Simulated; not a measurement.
**Screening in TlBr (Pm-3m)**

How strongly does TlBr (Pm-3m) screen? Routes: perturbation theory, a sum over states and the RPA step of G0W0.

Method: linear response on PBE, plane waves, PAW.

## (1) Set-up

Symmetry: Pm-3m, No. 221, cubic system. The conventional cell has a = 3.980 Å, b = 3.980 Å, c = 3.980 Å, α = 90.00°, β = 90.00°, γ = 90.00°. Nearest to Tl lie 8 Br at 3.45 Å. Nearest to Br lie 8 Tl at 3.45 Å. Farther neighbours and most contacts between anions are not listed.

The cell and positions come from the Crystallography Open Database and are kept as given unless a step says otherwise. Spin-orbit coupling is left out unless a step names it.

## (2) Response to a homogeneous field

ε∞ sets how strongly the crystal screens. Perturbation theory gives it with local fields and without a sum over empty bands.

This step: dielectric response by perturbation theory, PBE, plane waves, PAW; PAW set soft_1.

Contents of input.yaml:

```yaml
crystal:
  lattice:
    - [3.98, 0.0, 0.0]
    - [0.0, 3.98, 0.0]
    - [0.0, 0.0, 3.98]
  atoms:
    - { symbol: Tl, position: [0.0, 0.0, 0.0] }
    - { symbol: Br, position: [0.5, 0.5, 0.5] }
kpoints:
  mp_grid: { grid: [6, 6, 6] }
hamiltonian:
  xc: pbe
  pseudopotentials: { kind: paw, paw: { folder: soft_1 } }
scf:
  occupations: { method: fixed }
dielectric: {}
```

Run with:

```console
> dft run input.yaml --threads 24 --pin off --max-ram 82944MiB --backend cuda --events-out ev --progress --plain --runs-dir out --devices 1 --max-vram 78GiB
```

Numbers of over 12 decimals in the logs are rounded to 6 here.

Log:

```text
GPUs: using 1 of 1 available (devices: 1).
Engine: dft, aarch64-unknown-linux-gnu
Pseudopotentials: kind: paw
Pseudopotential: Tl, paw, valence charge 13, recommended cutoff 420 eV (normal), soft_1/Tl.paw
Pseudopotential: Br, paw, valence charge 7, recommended cutoff 420 eV (normal), soft_1/Br.paw
Functional definition: PBE
  parameter kappa = 0.804
  parameter beta = 0.066725
  exchange = pbe_x(kappa = kappa, mu = beta*pi^2/3)
  correlation = pbe_c(beta = beta)
device memory: the entry about to start is reckoned to put 1.0 GiB on a device that reports 180.7 GiB free (of which the cap on the GPU budget leaves the run 78.0 GiB)
GPU FFT provider: cuFFT
GPU libraries: cuBLAS 13.8.1, cuFFT 12.4.0, cuSOLVER 12.3.2
GPU matrix products: emulated (plane waves: as basis.precision tells), large ones in fixed point in workspaces of 1.00 GiB
Crystal: 2 atoms, lattice volume = 63.045 Å³
Basis set: ecut = 420 eV, 1237 PW (Γ), exchange–correlation on 54×54×54 points (8 copies of the dense FFT grid, shifted against one another)
Bands: 14, of which v1, the nominal top of the filled ones, is band 10 counted from 1 (9 counted from 0)
Symmetry: 48 space group operations
k-points: 40 of 216 (irreducible under 8 space group operations, time reversal used)
Non-local potential: Tl, projectors of the file, l = 0: 2, l = 1: 2, l = 2: 2, l = 3: 1
Non-local potential: Br, projectors of the file, l = 0: 2, l = 1: 2, l = 2: 2
PAW form: soft (Blöchl's): semilocal exchange-correlation on the pseudo side does not see the compensation charge
PAW one-centre angular grid: Tl, 590 points (default); XC on 64 Gauss nodes
PAW one-centre angular grid: Br, 110 points (default); XC on 64 Gauss nodes
Initial density: superposition of atomic densities (chi_scale 0.1, normalization cell, long waves kept (reshape's long-wave potential 0.00 eV rms))
Initial wavefunctions: pseudopotential atomic-orbital guess
GPU buffer pool allocated for 19683 grid points (all kernels)
GPU transforms: local potential and band sums: pruned to the plane-wave sphere, on 27×27×27
Functional: x = pbe(κ = 0.804, μ = 0.219515), c = pbe(β = 0.066725)
SCF iter   1: F=—  HF=-14231.576606 eV  |F-HF|=—  |Δ(HF+E_count)|=         —  Δρ=3.01e-2  dr2=1.08e0  ethr=3.10e-3  ⟨swp⟩=4.0  Hψ=2740  notcnv=0  defer=45
preconditioner: auto → Resta (q_TF=auto, 2.253 Å⁻¹)  ε∞=3.4  [insulator: Δε(μ)=1.374 eV  Ē_g=13.527 eV  n_scr=18 (ndim 8)  ℏωp=20.9 eV  f_vac=0.000  ε∞_Penn≈3.4]
SCF iter   2: F=—  HF=-14231.212204 eV  |F-HF|=—  |Δ(HF+E_count)|=   3.64e-1  Δρ=9.28e-3  dr2=9.49e-2  ethr=3.10e-3  ⟨swp⟩=3.1  Hψ=1327  notcnv=0  defer=70
SCF iter   3: F=—  HF=-14231.180271 eV  |F-HF|=—  |Δ(HF+E_count)|=   3.19e-2  Δρ=3.43e-3  dr2=7.30e-3  ethr=4.74e-4  ⟨swp⟩=3.0  Hψ=1280  notcnv=0  defer=73
SCF iter   4: F=—  HF=-14231.179335 eV  |F-HF|=—  |Δ(HF+E_count)|=   9.35e-4  Δρ=4.39e-4  dr2=1.68e-4  ethr=3.65e-5  ⟨swp⟩=2.9  Hψ=1006  notcnv=0  defer=72
SCF iter   5: F=—  HF=-14231.179449 eV  |F-HF|=—  |Δ(HF+E_count)|=   1.14e-4  Δρ=1.46e-4  dr2=9.40e-6  ethr=8.38e-7  ⟨swp⟩=2.0  Hψ=1048  notcnv=0  defer=72
SCF iter   6: F=—  HF=-14231.179427 eV  |F-HF|=—  |Δ(HF+E_count)|=   2.17e-5  Δρ=2.28e-5  dr2=2.96e-7  ethr=4.70e-8  ⟨swp⟩=2.0  Hψ=913  notcnv=0  defer=7
SCF iter   7: F=—  HF=-14231.179456 eV  |F-HF|=—  |Δ(HF+E_count)|=   2.85e-5  Δρ=3.45e-6  dr2=6.61e-9  ethr=1.48e-9  ⟨swp⟩=2.0  Hψ=960  notcnv=0
SCF iter   8: F=—  HF=-14231.179456 eV  |F-HF|=—  |Δ(HF+E_count)|=   1.10e-8  Δρ=5.00e-7  dr2=1.18e-10  ethr=3.30e-11  ⟨swp⟩=2.0  Hψ=953  notcnv=0
SCF iter   9: F=-14231.179456 eV  HF=-14231.179456 eV  |F-HF|=7.28e-12  |Δ(HF+E_count)|=  1.56e-10  Δρ=5.47e-8  dr2=1.67e-12  ethr=1.00e-12  ⟨swp⟩=4.1  Hψ=2361  notcnv=0
SCF 1 converged in 9 iterations: F = -14231.179456 eV  dr2 = 1.67e-12
  greatest PAW one-centre occupation: 0.967 electrons in one spin orbital (limit 2), on the Tl atom at site 0 (counted from 0), in its partial waves of l = 2
the response reads at least the filled bands of the reference SCF and the lowest empty band at each k-point, and that SCF's band table does not vouch for those bands. The notice of the band table in this run's record says why
device memory: the entry about to start is reckoned to put 0.1 GiB on a device that reports 178.6 GiB free (of which the cap on the GPU budget leaves the run 78.0 GiB)
device memory: the entry about to start is reckoned to put 4.4 GiB on a device that reports 178.6 GiB free (of which the cap on the GPU budget leaves the run 78.0 GiB)
DFPT response loops at Γ: preconditioner auto → none (the input reference at scf.mixing.eps_inf says where Resta's filter doesn't serve); β = 0.50; Broyden in place of MSR1
── the response to a field inside a basis, on 6×6×6 k-points: an SCF that follows is theirs, and a resumed run solves both again ──
device memory: the entry about to start is reckoned to put 0.2 GiB on a device that reports 176.7 GiB free (of which the cap on the GPU budget leaves the run 78.0 GiB)
GPU FFT provider: cuFFT
GPU libraries: cuBLAS 13.8.1, cuFFT 12.4.0, cuSOLVER 12.3.2
GPU matrix products: emulated (plane waves: as basis.precision tells), large ones in fixed point in workspaces of 1.00 GiB
Bands: 11, of which v1, the nominal top of the filled ones, is band 10 counted from 1 (9 counted from 0)
k-points: 10 of 216
Initial density: handed on by an earlier stage of this run
Initial wavefunctions: pseudopotential atomic-orbital guess (no wavefunctions were taken with the density)
GPU buffer pool allocated for 19683 grid points (all kernels)
GPU transforms: band sums: pruned to the plane-wave sphere, on 27×27×27
Eigensolver: Dense (10 Hₖ)
SCF iter   1: F=—  HF=-14231.178939 eV  |F-HF|=—  |Δ(HF+E_count)|=         —  Δρ=6.27e-5  dr2=2.19e-6  ethr=1.00e-1
preconditioner: auto → Resta (q_TF=auto, 2.253 Å⁻¹)  ε∞=4.7  [insulator: Δε(μ)=2.723 eV  Ē_g=10.880 eV  n_scr=18 (ndim 8)  ℏωp=20.9 eV  f_vac=0.000  ε∞_Penn≈4.7]
SCF iter   2: F=—  HF=-14231.178940 eV  |F-HF|=—  |Δ(HF+E_count)|=   1.27e-6  Δρ=3.09e-5  dr2=4.17e-7  ethr=1.09e-8
SCF iter   3: F=-14231.178941 eV  HF=-14231.178941 eV  |F-HF|=1.58e-8  |Δ(HF+E_count)|=   6.21e-7  Δρ=5.76e-6  dr2=1.45e-8  ethr=2.08e-9
SCF 1 converged in 3 iterations: F = -14231.178941 eV  dr2 = 1.45e-8
device memory: the entry about to start is reckoned to put 0.1 GiB on a device that reports 176.7 GiB free (of which the cap on the GPU budget leaves the run 78.0 GiB)
device memory: the entry about to start is reckoned to put 2.3 GiB on a device that reports 176.3 GiB free (of which the cap on the GPU budget leaves the run 77.9 GiB)
DFPT response loops at Γ: mixed as the last ones told, above
SCF converged after 9 iterations
Free energy (F): -14231.179456 eV
Harris-Foulkes:  -14231.179456 eV  (|F-HF|=7.28e-12)
Internal energy: -14231.179456 eV  (E = F + TS)
E sigma→0 (E₀):  -14231.179456 eV
Fermi energy:    5.249073 eV
--- Per-component energies (eV) ---
  E_band       = -39.585326
  E_kinetic    = 396.590520
  E_local      = -1134.764270  (includes V_loc(G=0)·N_el)
  E_nonlocal   = 367.484476
  E_hartree    = 403.326967
  E_xc         = -383.823083
  E_vxc        = -232.893541  (∫ρ·V_xc dr)
  E_paw        = -12497.043392  (= ΣΔE_a)
  E_vpaw       = -242.656385  (= ΣTr[D̂ρ^β])
  E_aug_tail   = -0.000044  (compensation charges beyond the density's cutoff)
  E_ewald      = -1382.950630
  E_smearing   = -0.000000  (= −TS)
  E_closure    = 0.000000  (closes the sum)
  Σ components = -14231.179456   (vs F -14231.179456, Δ=0.00e0)
--- Band table (eV; the first three rows and the last of 40) ---
  k-point 0: bands = [... 6 lower, 0.6001, 3.9456, 3.9456, 3.9456, 12.2610, 12.2610, 12.4814, 12.4814]
  k-point 1: bands = [... 6 lower, 0.3705, 4.0603, 4.0603, 4.1041, 10.4582, 12.1085, 12.1085, 12.4325]
  k-point 2: bands = [... 6 lower, -0.0738, 4.3091, 4.3091, 4.6573, 8.2976, 11.3778, 11.3778, 12.8939]
  k-point 39: bands = [... 6 lower, 2.4955, 3.3283, 3.3283, 3.3283, 7.3948, 7.3948, 7.3948, 18.0597]
--- Dielectric response (ions clamped): 3 representative field directions + reference, inside a basis on a mesh of 216 k-points (Σ response iterations 15) ---
  ε∞ (high-frequency dielectric tensor):
        6.027806     0.000000     0.000000
        0.000000     6.027806     0.000000
        0.000000     0.000000     6.027806
  Born effective charges Z* (e; rows j = field, columns β = displacement):
    site 0:
         2.10628    0.00000    0.00000
        -0.00000    2.10628    0.00000
         0.00000    0.00000    2.10628
    site 1:
        -2.10628   -0.00000    0.00000
         0.00000   -2.10628    0.00000
         0.00000   -0.00000   -2.10628
  Z* charge neutrality: 6.527e-3 e pre-enforcement
  solved inside a basis spanned on kpoints, on 6×6×6 k-points, its susceptibility summed on 10×10×10: ε∞ is read to err by 2.4e-2, Z* by 2.0e-2 e (field_mesh: kpoints solves on kpoints); Z* is corrected for what the basis lacks
```

The job ended after 4.1 s (1 × NVIDIA GB200 (shared by 2 runs) with 24 threads of Arm Neoverse V2, shared host; peak memory 1.1 GiB; 14 s of CPU time).

In the SCF lines HF is the Harris–Foulkes energy and dr2 the Hartree energy of the density residual, in eV; the loop may stop once dr2 is under the threshold and the program's other checks hold. Hψ counts applications of the Hamiltonian.

Numbers from this step:

```yaml
stated_error_of_eps_infinity: 0.024
```

One over ε∞ averages 0.17, under the quarter of exact exchange in PBE0, which by this rule of thumb may open the gap too far.

High-frequency dielectric tensor:

```
6.03 0.00 0.00
0.00 6.03 0.00
0.00 0.00 6.03
```

Born effective charge (e), principal values of the symmetric part by kind of site:

| atom | atoms with these values | low | middle | high | mean |
| --- | --- | --- | --- | --- | --- |
| Tl1 | 1 | 2.11 | 2.11 | 2.11 | 2.11 |
| Br2 | 1 | -2.11 | -2.11 | -2.11 | -2.11 |

In full for Tl1:

```
2.11 0.00 0.00
0.00 2.11 0.00
0.00 0.00 2.11
```

## (3) Independent-particle spectrum

The independent-particle spectrum shows where the oscillator strength lies, before excitons and local fields.

This step: independent-particle optics on PBE, plane waves, PAW; PAW set soft_1.

Edit input.yaml of step 2 so:

```diff
@@ -15,2 +15,4 @@
   occupations: { method: fixed }
-dielectric: {}
+  n_extra_bands: 43
+output:
+  optics: { e_range: [0, 25], de: 0.1, sigma: 0.2 }
```

Log:

```text
[...]
GPUs: using 1 of 1 available (devices: 1).
[...]
GPU FFT provider: cuFFT
GPU libraries: cuBLAS 13.8.1, cuFFT 12.4.0, cuSOLVER 12.3.2
[...]
Crystal: 2 atoms, lattice volume = 63.045 Å³
Basis set: ecut = 420 eV, 1237 PW (Γ)
Bands: 53, of which v1, the nominal top of the filled ones, is band 10 counted from 1 (9 counted from 0)
[... 1 set-up line as in the run before ...]
[...]
k-points: 20 of 216
[...]
GPU buffer pool allocated for 19683 grid points (all kernels)
[...]
SCF iter   1: F=—  HF=-14231.576246 eV  |F-HF|=—  |Δ(HF+E_count)|=         —  Δρ=3.01e-2  dr2=1.08e0  ethr=3.10e-3  ⟨swp⟩=4.0  Hψ=3663  notcnv=0  defer=784
[...]
SCF iter   9: F=-14231.179443 eV  HF=-14231.179443 eV  |F-HF|=0.00e0  |Δ(HF+E_count)|=  3.27e-11  Δρ=1.33e-8  dr2=1.05e-13  ethr=1.00e-12  ⟨swp⟩=11.6  Hψ=7747  notcnv=0
SCF 1 converged in 9 iterations: F = -14231.179443 eV  dr2 = 1.05e-13
[...]
Optics k sum: 0 of 20 k-points
Optics k sum: 1 of 20 k-points
[...]
Optics k sum: 20 of 20 k-points
[...]
SCF converged after 9 iterations
Free energy (F): -14231.179443 eV
[...]
Internal energy: -14231.179443 eV  (E = F + TS)
E sigma→0 (E₀):  -14231.179443 eV
Fermi energy:    5.249070 eV
[...]
--- Band table (eV; the first three rows and the last of 20) ---
  k-point 0: bands = [... 6 lower, 0.6001, 3.9456, 3.9456, 3.9456, 12.2609, 12.2609, 12.4814, 12.4814, ... 39 higher]
  k-point 1: bands = [... 6 lower, 0.3705, 4.0603, 4.0603, 4.1041, 10.4582, 12.1086, 12.1086, 12.4324, ... 39 higher]
  k-point 2: bands = [... 6 lower, -0.0738, 4.3091, 4.3091, 4.6573, 8.2976, 11.3778, 11.3778, 12.8939, ... 39 higher]
  k-point 19: bands = [... 6 lower, 2.4955, 3.3283, 3.3283, 3.3283, 7.3948, 7.3948, 7.3948, 18.0597, ... 39 higher]
```

Elapsed: 2.7 s, on 1 × NVIDIA GB200 (shared by 2 runs) with 24 threads; peak memory 1.4 GiB.

Numbers from this step:

| Property | Result |
| --- | --- |
| ε∞ without local fields (xx, yy, zz) | 6.590, 6.590, 6.590 |
| electrons in the f-sum (xx, yy, zz) | 21.28, 21.28, 21.28 |
| bands in the explicit sum (the static value is completed to all bands) | 53 |

The sum gives ε∞ = 6.59 without local fields.

Independent particles, no local fields, Gaussian width 0.2 eV. ε₂, xx=yy=zz against photon energy; read off at these points:

| photon energy (eV) | ε₂, xx=yy=zz |
| --- | --- |
| 1.00 | 0 |
| 1.50 | 0.00148 |
| 2.00 | 0.465 |
| 2.50 | 1.09 |
| 3.00 | 2.83 |
| 3.50 | 4.26 |
| 4.00 | 7.33 |
| 4.50 | 11.6 |
| 4.80 | 14.1 |
| 5.00 | 13.3 |
| 5.50 | 7.72 |
| 6.00 | 5.50 |
| 6.50 | 4.70 |
| 7.00 | 3.87 |
| 7.50 | 2.93 |
| 8.00 | 1.62 |
| 8.50 | 3.11 |
| 9.00 | 2.85 |
| 9.50 | 3.29 |
| 10.00 | 2.06 |
| 10.50 | 1.44 |
| 11.00 | 1.20 |
| 11.50 | 1.43 |
| 12.00 | 1.41 |
| 12.50 | 1.22 |
| 13.00 | 1.55 |
| 13.50 | 2.06 |
| 14.00 | 1.37 |
| 14.50 | 1.20 |
| 15.00 | 1.23 |
| 15.50 | 1.16 |
| 16.00 | 1.21 |
| 16.50 | 1.10 |
| 17.00 | 0.538 |
| 17.50 | 0.429 |
| 18.00 | 0.465 |
| 18.50 | 0.579 |
| 19.00 | 0.514 |
| 19.50 | 0.303 |
| 20.00 | 0.319 |
| 20.50 | 0.301 |
| 21.00 | 0.354 |
| 21.50 | 0.303 |
| 22.00 | 0.312 |
| 22.50 | 0.379 |
| 23.00 | 0.399 |
| 23.50 | 0.377 |
| 24.00 | 0.402 |
| 24.50 | 0.451 |
| 25.00 | 0.426 |

The loss function, xx=yy=zz has structure finer than the step of the table below, so its rows give means over 1 eV, whole bins alone (the curve runs from 0 to 25 eV). Peaks (eV: height): 8.0: 0.611, 11.0: 0.828, 17.4: 2.16, 19.3: 1.79.

Independent particles, no local fields, Gaussian width 0.2 eV. The loss function, xx=yy=zz by photon energy; means over each step:

| photon energy (eV) | loss function, xx=yy=zz |
| --- | --- |
| 1 | 0 |
| 2 | 0.00641 |
| 3 | 0.0262 |
| 4 | 0.0448 |
| 5 | 0.0809 |
| 6 | 0.171 |
| 7 | 0.235 |
| 8 | 0.422 |
| 9 | 0.331 |
| 10 | 0.430 |
| 11 | 0.746 |
| 12 | 0.694 |
| 13 | 0.543 |
| 14 | 0.686 |
| 15 | 0.811 |
| 16 | 0.800 |
| 17 | 1.65 |
| 18 | 1.48 |
| 19 | 1.51 |
| 20 | 0.955 |
| 21 | 0.689 |
| 22 | 0.518 |
| 23 | 0.543 |
| 24 | 0.513 |

## (4) RPA screening from the G0W0 run

G0W0 replaces the xc potential by the self-energy, built once from these orbitals. Only a window of levels is corrected, while the sums run over the empty bands that the input names. This step takes PAW set soft_1 files.

This step: G0W0 on PBE, plane waves, PAW; PAW set soft_1.

input.yaml, the sections that differ from step 3:

```yaml
kpoints:
  mp_grid: { grid: [4, 4, 4] }
scf:
  occupations: { method: fixed }
gw:
  n_empty_bands: 404
  ecut_chi: 200.0
  qp_bands: [v2, c2]
  qp_kpoints: band_edges
  screening: { model: contour_deformation }
# crystal, hamiltonian: as in step 3
# output: removed
```

Log:

```text
GPUs: using 1 of 1 available (devices: 1).
[...]
GPU FFT provider: cuFFT
GPU libraries: cuBLAS 13.8.1, cuFFT 12.4.0, cuSOLVER 12.3.2
[...]
Crystal: 2 atoms, lattice volume = 63.045 Å³
Basis set: ecut = 420 eV, 1237 PW (Γ)
Bands: 14, of which v1, the nominal top of the filled ones, is band 10 counted from 1 (9 counted from 0)
[... 1 set-up line as in the run before ...]
[...]
k-points: 10 of 64
[...]
3    12     10.6990    -8.4421    -4.1681   -12.8337  0.7589    10.9240    10.9225  root
[...]
9     9      3.3394   -19.0122     2.9324   -15.0207  0.7157     2.2357     2.2802  root
     9    10      3.3394   -19.0122     2.9324   -15.0207  0.7157     2.2357     2.2802  root
     9    11      7.3945    -6.0888    -3.3796    -9.5470  0.8012     7.4734     7.4732  root
     9    12      7.3945    -6.0888    -3.3796    -9.5470  0.8012     7.4734     7.4732  root
[key lines of the parts left out:]
SCF converged after 7 iterations
Free energy (F): -14231.168012 eV
Fermi energy:    5.256802 eV
```

The job ended after 4.3 s (1 × NVIDIA GB200 (shared by 2 runs) with 24 threads; peak memory 1.5 GiB).

Numbers from this step:

| Quantity | Value |
| --- | --- |
| bands summed | 414 |
| RPA ε∞ on this mesh (eigenvalues) | 6.578, 6.578, 6.578 |
| plane waves in the screening matrix | 437 |
| G0W0 gap on the mesh | 2.981 eV |
| k of the valence top | 0, 0, -0.5 |
| k of the conduction bottom | 0, 0, -0.5 |
| starting gap on the mesh | 1.855 eV |
| least direct G0W0 gap on the computed points | 2.981 eV |

The gap on the mesh goes from 1.86 eV to 2.98 eV, a correction of +1.13 eV. Between the two edge states, bare exchange in place of the xc potential would open the gap by 5.75 eV, and correlation takes back 4.62 eV.

Mean over the mesh in bins of 0.25 1/Å. Static inverse dielectric function, diagonal against length of q+G:

| length of q+G (Å⁻¹) | static inverse dielectric function, diagonal |
| --- | --- |
| 0.50 | 0.258 |
| 0.73 | 0.307 |
| 0.96 | 0.388 |
| 1.25 | 0.457 |
| 1.47 | 0.530 |
| 1.73 | 0.589 |
| 2.00 | 0.659 |
| 2.24 | 0.714 |
| 2.51 | 0.768 |
| 2.77 | 0.808 |
| 3.01 | 0.839 |
| 3.26 | 0.865 |
| 3.50 | 0.886 |
| 3.74 | 0.904 |
| 4.00 | 0.920 |
| 4.25 | 0.933 |
| 4.50 | 0.944 |
| 4.76 | 0.954 |
| 4.99 | 0.961 |
| 5.25 | 0.967 |
| 5.51 | 0.973 |
| 5.75 | 0.977 |
| 5.99 | 0.981 |
| 6.24 | 0.984 |
| 6.50 | 0.987 |
| 6.75 | 0.989 |
| 7.00 | 0.991 |
| 7.18 | 0.992 |

## (5) The values together

Times are wall times on 1 × NVIDIA GB200 (shared by 2 runs) with 24 threads of Arm Neoverse V2, shared host, good to a factor of about two.

| method | mesh | ε∞, low | middle | high | mean | time |
| --- | --- | --- | --- | --- | --- | --- |
| perturbation theory (local fields and xc kernel) | 6×6×6 (response on 216 points) | 6.03 | 6.03 | 6.03 | 6.03 | 4.1 s |
| sum over states (no local fields) | 6×6×6 | 6.59 | 6.59 | 6.59 | 6.59 | 2.7 s |
| RPA with local fields, on the GW mesh | 4×4×4 | 6.58 | 6.58 | 6.58 | 6.58 | 4.3 s |

## (6) Results

- perturbation theory (local fields and xc kernel): 6.03, 6.03, 6.03
- sum over states (no local fields): 6.59, 6.59, 6.59
- RPA with local fields, on the GW mesh: 6.58, 6.58, 6.58

**Reading.** Mean Born effective charge: Tl1 2.11, Br2 -2.11 e. The ε₂, xx=yy=zz has its highest peak at 4.8 eV. Distinct peaks of the loss function, xx=yy=zz stand at 8.0, 11.0, 17.4 and 19.3 eV; the one at 17.4 eV is strongest. The sum without local fields gives 6.59 in the mean against 6.03 by perturbation theory; local fields lower ε∞ and the xc kernel gives part of it back, though the sum also carries the error of its own mesh. The RPA values on the 4×4×4 mesh average 1.09 times those of perturbation theory (means 6.58 and 6.03). Without the xc kernel RPA should lie a little lower; it lies higher here. Perturbation theory sums its response on a denser mesh of its own, so the coarser sum of the GW run is the likely cause. Ions are clamped, so the lattice part of the static constant is not in these numbers.

[Paths, hosts, dates, memory and timing lines, banners, echoed tables and standing remarks are left out of the program output.]

[Logs are printed without paths, hosts, clocks, repeated set-up lines and the standing remarks that a program may print on its own settings, such as how far it seeks lower states.]

[Runs of the session that timed out or met a known fault of the program may be left out.]

[Cells called generated may have been cut or substituted from an entry of the Crystallography Open Database or the Materials Project.]

[Hosts, paths, dates, database ids (printed as entryN), source tags and the programs' standing remarks are cut or masked in the printed files.]
